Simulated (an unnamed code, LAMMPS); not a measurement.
## Molecular dynamics of glassy 32SiO2-46B2O3-11MgO-11CaO (mol %) (137 atoms)

Aim: follow glassy 32SiO2-46B2O3-11MgO-11CaO (mol %) (137 atoms) for a short time with forces from DFT, then look at structure and electrons in the last frame.

Main program and level: unnamed code; Kohn-Sham DFT, PBE, PAW (set soft_2), plane waves.

### 1. Starting point

The cell holds 137 atoms: 12 Si, 34 B, 4 Mg, 4 Ca and 83 O. Cell: a = 11.463 Å, b = 11.463 Å, c = 11.463 Å, α = 90.0°, β = 90.0°, γ = 90.0°. 137 atoms (12 Si, 34 B, 4 Mg, 4 Ca, 83 O) placed at random at 2.18 g/cm³, melted at 3000 K for 20 ps at fixed volume with the Buckingham and Coulomb pair potential of Guillot and Sator (Geochim. Cosmochim. Acta 71, 1249 (2007)) with the boron terms of Wang et al. (J. Non-Cryst. Solids 498, 294 (2018)). Quenched from 3000 K to 300 K at 100 K/ps and fixed volume, held 10 ps at zero pressure.

What the set-up can't give: The quench rate of 100 K/ps is orders of magnitude faster than experiment, which tends to freeze in extra defects. The network of bonds at the start is that of the classical potential that made the cell, and needn't be the one that DFT or experiment would give. The Brillouin zone is sampled at Γ only, in a cell whose shortest periodic width is 11 Å.

### 2. Making the structure

A classical potential supplies the starting structure, since it reaches far longer times than DFT.

This step: classical MD, Buckingham and Coulomb pair potential of Guillot and Sator (Geochim. Cosmochim. Acta 71, 1249 (2007)) with the boron terms of Wang et al. (J. Non-Cryst. Solids 498, 294 (2018)) (LAMMPS 22 Jul 2025 - Update 4).

in.lmp reads:

```
# melt-quench of Si12B34Mg4Ca4O83
units metal
atom_style charge
boundary p p p
region box block 0 12.0359 0 12.0359 0 12.0359
create_box 5 box
mass 1 28.0850   # Si
mass 2 10.8100   # B
mass 3 24.3050   # Mg
mass 4 40.0780   # Ca
mass 5 15.9990   # O
create_atoms 1 random 12 37743 NULL overlap 1.5 maxtry 2000
create_atoms 2 random 34 37750 NULL overlap 1.5 maxtry 2000
create_atoms 3 random 4 37757 NULL overlap 1.5 maxtry 2000
create_atoms 4 random 4 37764 NULL overlap 1.5 maxtry 2000
create_atoms 5 random 83 37771 NULL overlap 1.5 maxtry 2000
pair_style buck/coul/long 9.0
pair_coeff * * 0.0 1.0 0.0
pair_coeff 1 5 50306.10 0.161 46.2978   # Si-O
pair_coeff 2 5 206941.81 0.124 35.0018   # B-O
pair_coeff 3 5 32652.64 0.178 27.281   # Mg-O
pair_coeff 4 5 155667.70 0.178 42.2597   # Ca-O
pair_coeff 5 5 9022.79 0.265 85.0921   # O-O
pair_coeff 2 2 484.40 0.35 0.0   # B-B
pair_coeff 1 2 337.70 0.29 0.0   # Si-B
set type 1 charge 1.89
set type 2 charge 1.4175
set type 3 charge 0.945
set type 4 charge 0.945
set type 5 charge -0.945
kspace_style pppm 1.0e-4
neigh_modify delay 0 every 1 check yes
thermo_style custom step time temp pe press density
thermo_modify norm yes
# [... 17 lines left out ...]
fix md all nvt temp 3000 300 0.1
run 27000 post no
unfix md
thermo 3333
fix md all npt temp 300 300 0.1 iso 0 0 1
run 10000 post no
unfix md
write_dump all custom glass.dump id type xs ys zs modify sort id
```

The run is started by

```console
lmp -in in.lmp -log none -nocite
```

Numbers of over 12 decimals in the logs are rounded to 6 here.

The program printed:

```text
LAMMPS (22 Jul 2025 - Update 4)
Created orthogonal box = (0 0 0) to (12.0359 12.0359 12.0359)
Created 12 atoms
Created 34 atoms
Created 4 atoms
Created 4 atoms
Created 83 atoms
PPPM initialization ...
  G vector (1/distance) = 0.3261271
  grid = 10 10 10
  estimated relative force accuracy = 6.6918602e-05
   Step          Time           Temp          PotEng         Press         Density
         0   0              0              1.4664012      1348540.1      2.1809742
       100   0.1            0             -10.884354     -34494.842      2.1809742
       122   0.122          0             -10.949942     -39896.827      2.1809742
[... 19 lines left out ...]
[... 2 lines left out ...]
20000 steps with 137 atoms
   Step          Time           Temp          PotEng         Press         Density
[... 12 lines left out ...]
27000 steps with 137 atoms
   Step          Time           Temp          PotEng         Press         Density
[... 1 line left out ...]
     49995   49.995         312.38752     -11.202524      11689.659      2.5183771
     53328   53.328         338.85109     -11.203011      10065.951      2.5236119
     56661   56.661         281.43852     -11.201106      11692.555      2.5131582
     58000   58             335.76444     -11.205636     -16067.701      2.5245212
10000 steps with 137 atoms
```

### 3. Single point at the start

A single point comes first, to see the forces before anything moves.

input.yaml reads:

```yaml
crystal:
  lattice:
    - [11.46311, 0.0, 0.0]
    - [0.0, 11.46311, 0.0]
    - [0.0, 0.0, 11.46311]
  atoms:
    - { symbol: Si, position: [0.11994, 0.56916, 0.83189] }
    - { symbol: Si, position: [0.16223, 0.03496, 0.18018] }
    - { symbol: Si, position: [0.51232, 0.43279, 0.72576] }
    - { symbol: Si, position: [0.0681, 0.00631, 0.64633] }
    - { symbol: Si, position: [0.39546, 0.94231, 0.42613] }
    - { symbol: Si, position: [0.224, 0.81575, 0.7443] }
    - { symbol: Si, position: [0.03308, 0.69315, 0.14097] }
    - { symbol: Si, position: [0.8685, 0.17513, 0.87819] }
    - { symbol: Si, position: [0.65623, 0.44974, 0.34078] }
    - { symbol: Si, position: [0.23735, 0.20515, 0.92836] }
    - { symbol: Si, position: [0.61276, 0.84221, 0.28178] }
    - { symbol: Si, position: [0.047, 0.31368, 0.10249] }
    - { symbol: B, position: [0.56899, 0.72196, 0.54387] }
    - { symbol: B, position: [0.7984, 0.36838, 0.53656] }
    - { symbol: B, position: [0.42912, 0.05701, 0.65656] }
    - { symbol: B, position: [0.27702, 0.3831, 0.78] }
    - { symbol: B, position: [0.48187, 0.26331, 0.0139] }
    - { symbol: B, position: [0.74549, 0.36782, 0.77193] }
    - { symbol: B, position: [0.93401, 0.7887, 0.35865] }
    - { symbol: B, position: [0.70752, 0.13808, 0.50916] }
    - { symbol: B, position: [0.61784, 0.89311, 0.69164] }
    - { symbol: B, position: [0.09697, 0.57927, 0.47522] }
    - { symbol: B, position: [0.29762, 0.98946, 0.84793] }
    - { symbol: B, position: [0.93726, 0.11161, 0.12044] }
    - { symbol: B, position: [0.54258, 0.6599, 0.81548] }
    - { symbol: B, position: [0.74697, 0.65782, 0.96062] }
    - { symbol: B, position: [0.44826, 0.48952, 0.08295] }
    - { symbol: B, position: [0.36241, 0.1276, 0.24862] }
    - { symbol: B, position: [0.04091, 0.99151, 0.41198] }
    - { symbol: B, position: [0.24284, 0.77108, 0.50156] }
    - { symbol: B, position: [0.52193, 0.25727, 0.55745] }
    - { symbol: B, position: [0.5377, 0.90932, 0.04997] }
    [... 99 atom lines left out ...]
    - { symbol: O, position: [0.67488, 0.7047, 0.48166] }
    - { symbol: O, position: [0.07918, 0.14637, 0.65864] }
    - { symbol: O, position: [0.14572, 0.7067, 0.79238] }
    - { symbol: O, position: [0.0471, 0.04953, 0.09083] }
    - { symbol: O, position: [0.22942, 0.2742, 0.80167] }
    - { symbol: O, position: [0.14823, 0.26348, 0.01959] }
kpoints:
  mp_grid: { grid: [1, 1, 1] }
hamiltonian:
  xc: pbe
scf:
  occupations: { method: fixed }
output:
  forces: true
  stress: true
```

The run is started by

```console
dft run input.yaml --threads 4 --pin off --max-ram 8192MiB --backend cpu --events-out ev --progress --plain --runs-dir out
```

The program printed:

```text
Engine: dft, x86_64-unknown-linux-gnu
Pseudopotentials: kind: paw
Pseudopotential: Si, paw, valence charge 4, recommended cutoff 420 eV (normal), Si.paw
Pseudopotential: B, paw, valence charge 3, recommended cutoff 420 eV (normal), B.paw
Pseudopotential: Mg, paw, valence charge 10, recommended cutoff 420 eV (normal), Mg.paw
Pseudopotential: Ca, paw, valence charge 10, recommended cutoff 420 eV (normal), Ca.paw
Pseudopotential: O, paw, valence charge 6, recommended cutoff 420 eV (normal), O.paw
[... 5 lines on functional and potentials left out ...]
Crystal: 137 atoms, lattice volume = 1506.286 Å³
Basis set: ecut = 420 eV, 29423 PW (Γ), exchange–correlation on 160×160×160 points (8 copies of the dense FFT grid, shifted against one another)
Bands: 501, of which v1, the nominal top of the filled ones, is band 364 counted from 1 (363 counted from 0)
Symmetry: 1 space group operations
Space group: P1 (ITA 1), of the structure as read, at distance tolerance 1.1e-4 Å
k-points: 1
[... 11 lines on functional and potentials left out ...]
Initial density: superposition of atomic densities (neutral atoms: chi_scale 0, normalization atom), corrected by the library's trained network
Initial wavefunctions: pseudopotential atomic-orbital guess
Functional: x = pbe(κ = 0.804, μ = 0.219515), c = pbe(β = 0.066725)
SCF iter   1: F=—  HF=-75110.447214 eV  |F-HF|=—  |Δ(HF+E_count)|=         —  Δρ=4.52e-3  dr2=6.66e-1  ethr=1.77e-3  ⟨swp⟩=6.0  Hψ=1604  notcnv=0  defer=134
preconditioner: auto → Resta (q_TF=auto, 2.417 Å⁻¹)  ε∞=3.2  [insulator: Δε(μ)=3.329 eV  Ē_g=16.962 eV  n_scr=364 (ndim 8)  ℏωp=25.1 eV  f_vac=0.119  ε∞_Penn≈3.2]
SCF iter   2: F=—  HF=-75110.323893 eV  |F-HF|=—  |Δ(HF+E_count)|=   1.23e-1  Δρ=2.32e-3  dr2=1.55e-1  ethr=9.15e-5  ⟨swp⟩=3.0  Hψ=764  notcnv=0  defer=135
SCF iter   3: F=—  HF=-75110.288095 eV  |F-HF|=—  |Δ(HF+E_count)|=   3.58e-2  Δρ=1.10e-3  dr2=3.82e-2  ethr=2.14e-5  ⟨swp⟩=3.0  Hψ=624  notcnv=0  defer=112
automatic band count: iteration 3 solves 478 bands in place of 501: the levels show a gap, and the empty bands left out lie too high to hold charge; the band table lists the bands solved (type scf.n_extra_bands for more)
SCF iter   4: F=—  HF=-75110.277418 eV  |F-HF|=—  |Δ(HF+E_count)|=   1.07e-2  Δρ=4.83e-4  dr2=3.80e-3  ethr=5.25e-6  ⟨swp⟩=3.0  Hψ=631  notcnv=0  defer=112
SCF iter   5: F=—  HF=-75110.277044 eV  |F-HF|=—  |Δ(HF+E_count)|=   3.75e-4  Δρ=2.69e-4  dr2=9.70e-4  ethr=5.22e-7  ⟨swp⟩=3.0  Hψ=837  notcnv=0  defer=112
SCF iter   6: F=—  HF=-75110.276966 eV  |F-HF|=—  |Δ(HF+E_count)|=   7.78e-5  Δρ=7.54e-5  dr2=8.19e-5  ethr=1.33e-7  ⟨swp⟩=3.0  Hψ=627  notcnv=0  defer=112
SCF iter   7: F=—  HF=-75110.276070 eV  |F-HF|=—  |Δ(HF+E_count)|=   8.96e-4  Δρ=2.96e-5  dr2=1.32e-5  ethr=1.12e-8  ⟨swp⟩=3.0  Hψ=726  notcnv=0  defer=112
SCF iter   8: F=—  HF=-75110.276080 eV  |F-HF|=—  |Δ(HF+E_count)|=   9.16e-6  Δρ=1.73e-5  dr2=3.92e-6  ethr=1.82e-9  ⟨swp⟩=2.0  Hψ=712  notcnv=0  defer=112
SCF iter   9: F=—  HF=-75110.276080 eV  |F-HF|=—  |Δ(HF+E_count)|=   9.52e-8  Δρ=4.29e-6  dr2=3.04e-7  ethr=5.38e-10  ⟨swp⟩=2.0  Hψ=712  notcnv=0  defer=112
SCF iter  10: F=—  HF=-75110.276080 eV  |F-HF|=—  |Δ(HF+E_count)|=   2.68e-7  Δρ=3.13e-6  dr2=1.19e-7  ethr=1.37e-11  ⟨swp⟩=4.0  Hψ=1553  notcnv=0
SCF iter  11: F=-75110.276080 eV  HF=-75110.276080 eV  |F-HF|=4.05e-9  |Δ(HF+E_count)|=   3.61e-9  Δρ=7.34e-7  dr2=8.07e-9  ethr=1.37e-11  ⟨swp⟩=4.0  Hψ=1443  notcnv=0
SCF 1 converged in 11 iterations: F = -75110.276080 eV  dr2 = 8.07e-9
  greatest PAW one-centre occupation: 1.000 electrons in one spin orbital (limit 2), on the Mg atom at site 49 (counted from 0), in its partial waves of l = 0
SCF converged after 11 iterations
Free energy (F): -75110.276080 eV
Harris-Foulkes:  -75110.276080 eV  (|F-HF|=4.05e-9)
Internal energy: -75110.276080 eV  (E = F + TS)
E sigma→0 (E₀):  -75110.276080 eV
Fermi energy:    5.376270 eV
--- Per-component energies (eV) ---
  E_band       = -4689.835872
  E_kinetic    = 18282.118683
  E_local      = -54086.727763  (includes V_loc(G=0)·N_el)
  E_nonlocal   = 5297.191095
  E_hartree    = 19917.241245
  E_xc         = -8524.421890
  E_vxc        = -10482.280758  (∫ρ·V_xc dr)
  E_paw        = -26618.289425  (= ΣΔE_a)
  E_vpaw       = -3534.835081  (= ΣTr[D̂ρ^β])
  E_aug_tail   = 0.212013  (compensation charges beyond the density's cutoff)
  E_ewald      = -29377.600038
  E_smearing   = -0.000000  (= −TS)
  E_closure    = 0.000000  (closes the sum)
  Σ components = -75110.276080   (vs F -75110.276080, Δ=0.00e0)
--- Forces (eV/Å), atoms counted from 1 ---
  atom   1  Si     2.31892126    -0.13135491    -0.26465697
  atom   2  Si    -0.94038383    -3.60549297     1.81835779
  atom   3  Si    -0.01648108     1.78595800    -2.66584544
  atom   4  Si    -2.49411137     0.42495017    -2.08165372
  atom   5  Si     0.97564892     1.30535889     1.63605174
  atom   6  Si    -0.42314796    -1.84104149    -0.88880539
  atom   7  Si    -1.54626156    -1.59187177     1.05137436
  atom   8  Si     1.93117135     0.72367239    -2.67792970
  atom   9  Si    -1.38792728     1.44635085     0.24494257
  atom  10  Si     2.91148321     0.27180626     1.03037214
  atom  11  Si    -1.91424561    -0.55818823    -1.28482825
  atom  12  Si     0.16851430     0.65688921    -1.22584930
  atom  13  B      1.04238833    -2.00147765    -1.66299730
  atom  14  B     -2.28505300     0.15345042     0.17418905
[...]
atom 136  O     -0.82575793    -0.18453584     0.16964829
  atom 137  O     -0.28897764     0.41582102    -0.18994410
  max |Σ_I F_I| component: 2.72e-5 eV/Å
--- Stress (GPa, compression-positive) ---
       -3.031650      -0.404989       0.875946
       -0.404995      -3.088145       0.249062
        0.875953       0.249062      -2.540762
  P = ⅓ Tr σ = -2.8869 GPa (-28.869 kbar)
```

Wall time 16 s (4 threads of Intel Xeon Platinum 8559C (Emerald Rapids), shared host); peak memory 2.2 GiB; 57 s of CPU time.

Numbers from this run:

* free energy: -75110.2761 eV
* free energy per atom: -548.2502 eV/atom
* SCF cycles: 11
* pressure: -2.887 GPa
* r.m.s. force component: 1.226 eV/Å
* longest force: 5.384 eV/Å
* Fermi energy: 5.376 eV

The r.m.s. force component of 1.2 eV/Å and the pressure of -2.9 GPa set the starting point.

Length of the force by element:

```tsv
element	coordination	atoms	mean length of the force (eV/Å)	spread	least	most
B	all	34	2.68	1.19	0.333	5.38
Ca	all	4	1.02	0.344	0.669	1.51
Mg	all	4	1.43	0.577	0.646	2.17
O	all	83	1.44	0.750	0.457	4.19
Si	all	12	2.67	0.723	1.40	4.15
```

[end of part 1 of 3]

[Logs are printed without paths, hosts, clocks, repeated set-up lines and the standing remarks that a program may print on its own settings, such as how far it seeks lower states.]

[Hosts, paths, dates, database ids (printed as entryN), source tags and the programs' standing remarks are cut or masked in the printed files.]
